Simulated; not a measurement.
# SiO2 (Ima2): G0W0 levels on several kinds of atomic data

How far do the atomic datasets move the G0W0 levels of SiO2 (Ima2)?

Method: G0W0 on LDA, plane waves, several kinds of atomic data.

This is a report of a sequence of runs, with most program output left out.

**1. The starting structure**

The structure is orthorhombic, space group Ima2 (No. 46). Conventional cell: a = 10.217 Å, b = 7.958 Å, c = 4.957 Å, α = 90.00°, β = 90.00°, γ = 90.00°. Nearest to Si lie 4 O at 1.61 to 1.62 Å. O has 2 Si at 1.62 Å nearest. Nearest to O lie 2 Si at 1.61 Å. Farther neighbours and most contacts between anions are not listed.

The cell and positions come from the Crystallography Open Database and are kept as given unless a step says otherwise.

**2. PAW set soft_1 data**

Now the one-shot GW correction: screening in the RPA, then the self-energy of the levels asked for. This step takes PAW set soft_1 files.

This step: G0W0 on LDA, plane waves, PAW; PAW set soft_1.

The input, input.yaml:

```yaml
crystal:
  lattice:
    - [-5.1085, 3.97895, 2.47825]
    - [5.1085, -3.97895, 2.47825]
    - [5.1085, 3.97895, -2.47825]
  atoms:
    - { symbol: Si, position: [0.8566, 0.60183, 0.45843] }
    - { symbol: Si, position: [0.1434, 0.39817, 0.54157] }
    - { symbol: Si, position: [0.8566, 0.89817, 0.75477] }
    - { symbol: Si, position: [0.1434, 0.10183, 0.24523] }
    - { symbol: O, position: [0.87536, 0.7641, 0.26992] }
    - { symbol: O, position: [0.49418, 0.60544, 0.73008] }
    - { symbol: O, position: [0.87536, 0.10544, 0.61126] }
    - { symbol: O, position: [0.49418, 0.2641, 0.38874] }
    - { symbol: O, position: [0.9661, 0.79157, 0.67453] }
    - { symbol: O, position: [0.11704, 0.29157, 0.32547] }
    - { symbol: O, position: [0.09431, 0.59431, 0.5] }
    - { symbol: O, position: [0.09431, 0.09431, 0.0] }
kpoints:
  mp_grid: { grid: [2, 2, 2] }
hamiltonian:
  xc: lda
  pseudopotentials: { kind: paw, paw: { folder: soft_1 }, xc_functional: pbe }
scf:
  occupations: { method: fixed }
gw:
  n_empty_bands: 840
  ecut_chi: 150.0
  qp_bands: [v6, c3]
  qp_kpoints: [[0, 0, 0]]
  screening: { model: contour_deformation }
```

Command:

```
> dft run input.yaml --threads 2 --pin off --max-ram 73728MiB --backend cuda --events-out ev --progress --plain --runs-dir out --devices 1 --max-vram 13GiB
```

Elapsed: 15 s, on 1 × NVIDIA H100 80GB HBM3 (shared by 6 runs) with 2 threads of AMD EPYC 7R13 (Zen 3), shared host; peak memory 1.6 GiB; 18 s of CPU time.

This step gave:

| Quantity | Value |
| --- | --- |
| bands summed | 872 |
| RPA ε∞ on this mesh (eigenvalues) | 1.968, 2.029, 2.078 |
| plane waves in the screening matrix | 817 |
| q-points in the mesh | 8 |
| least direct G0W0 gap on the computed points | 9.245 eV |

**3. Hard PAW data**

This step: G0W0 on LDA, plane waves, PAW.

Changes to input.yaml since step 2:

```diff
@@ -22,3 +22,3 @@
   xc: lda
-  pseudopotentials: { kind: paw, paw: { folder: soft_1 }, xc_functional: pbe }
+  pseudopotentials: { kind: paw, source: dft }
 scf:
```

Run time: 20 s. Hardware: 1 × NVIDIA H100 80GB HBM3 (shared by 6 runs) with 2 threads; peak memory 2.6 GiB.

This step gave:

| Item | Value |
| --- | --- |
| bands summed | 872 |
| RPA ε∞ on this mesh (eigenvalues) | 1.966, 2.026, 2.076 |
| plane waves in the screening matrix | 817 |
| q-points in the mesh | 8 |
| least direct G0W0 gap on the computed points | 9.289 eV |

**4. Norm-conserving data**

This step: G0W0 on LDA, plane waves, norm-conserving pseudopotentials.

Changes to input.yaml since step 3:

```diff
@@ -22,3 +22,3 @@
   xc: lda
-  pseudopotentials: { kind: paw, source: dft }
+  pseudopotentials: { kind: nc }
 scf:
```

Elapsed: 20 s, on 1 × NVIDIA H100 80GB HBM3 (shared by 6 runs) with 2 threads; peak memory 3 GiB; 25 s of CPU time.

This step gave:

```
bands summed                                 : 872
RPA ε∞ on this mesh (eigenvalues)            : 1.960, 2.020, 2.069
plane waves in the screening matrix          : 817
least direct G0W0 gap on the computed points : 9.338 eV
```

**5. All-electron data**

This step: G0W0 on LDA, plane waves, all-electron datasets made for the crystal.

Changes to input.yaml since step 4:

```diff
@@ -22,3 +22,3 @@
   xc: lda
-  pseudopotentials: { kind: nc }
+  pseudopotentials: { kind: all_electron }
 scf:
```

Wall time 51 s (1 × NVIDIA H100 80GB HBM3 (shared by 6 runs) with 2 threads); peak memory 7.9 GiB.

Numbers from this step:

```
bands summed                                 : 900
RPA ε∞ on this mesh (eigenvalues)            : 1.975, 2.038, 2.087
plane waves in the screening matrix          : 817
least direct G0W0 gap on the computed points : 9.253 eV
```

**6. The levels at Γ**

LDA levels at Γ, in eV from the top filled level at Γ, which need not be the valence top:

```
band  PAW set soft_1  hard PAW  norm-conserving  all-electron
  v6          -0.969    -0.971           -0.960        -0.970
  v5          -0.789    -0.790           -0.786        -0.790
  v4          -0.580    -0.581           -0.577        -0.581
  v3          -0.426    -0.428           -0.427        -0.428
  v2          -0.161    -0.163           -0.164        -0.162
  v1           0.000     0.000            0.000         0.000
  c1           5.911     5.914            5.951         5.916
  c2           9.357     9.354            9.369         9.352
  c3           9.376     9.368            9.385         9.374
```

G0W0 levels at Γ, in eV from the top filled level at Γ, which need not be the valence top:

```
band  PAW set soft_1  hard PAW  norm-conserving  all-electron
  v6          -1.083    -1.082           -1.067        -1.080
  v5          -0.878    -0.873           -0.870        -0.878
  v4          -0.648    -0.647           -0.642        -0.648
  v3          -0.462    -0.460           -0.460        -0.463
  v2          -0.162    -0.162           -0.165        -0.164
  v1           0.000     0.000            0.000         0.000
  c1           9.245     9.289            9.338         9.253
  c2          12.987    13.033           13.051        12.977
  c3          12.887    12.921           12.952        12.851
```

Times are wall times on 1 × NVIDIA H100 80GB HBM3 (shared by 6 runs) with 2 threads of AMD EPYC 7R13 (Zen 3), shared host, good to a factor of about two.

```
           data  cutoff (eV)  plane waves  electrons  time  host memory (GiB)
 PAW set soft_1          420         3965       64.0  15 s                1.6
       hard PAW          930        13019       64.0  20 s                2.6
norm-conserving         1143        17641       64.0  20 s                3.0
   all-electron         2640        62067      120.0  51 s                7.9
```

**7. What came out**

```yaml
paw_set_soft_1: direct gap at Γ 9.25 eV (start 5.91 eV)
hard_paw: direct gap at Γ 9.29 eV (start 5.91 eV)
norm_conserving: direct gap at Γ 9.34 eV (start 5.95 eV)
all_electron: direct gap at Γ 9.25 eV (start 5.92 eV)
settings: 2×2×2 mesh, 840 empty bands, screening to 150 eV
```

What this shows: Against the all-electron run, the direct G0W0 gap at Γ differs by −0.01 eV (PAW set soft_1), +0.04 eV (hard PAW) and +0.09 eV (norm-conserving), and the starting gap by −0.01, −0.002 and +0.03 eV. The largest difference in any level is +0.10 eV, for c3 on norm-conserving data. All runs share mesh, empty bands and screening cutoff, which are modest; harder data converge more slowly in bands, so part of the differences is basis error.

[Paths, hosts, dates, memory and timing lines, banners, echoed tables and standing remarks are left out of the program output.]

[Logs are printed without paths, hosts, clocks, repeated set-up lines and the standing remarks that a program may print on its own settings, such as how far it seeks lower states.]

[Runs of the session that timed out or met a known fault of the program may be left out.]

[Cells called generated may have been cut or substituted from an entry of the Crystallography Open Database or the Materials Project.]

[Hosts, paths, dates, database ids (printed as entryN), source tags and the programs' standing remarks are cut or masked in the printed files.]
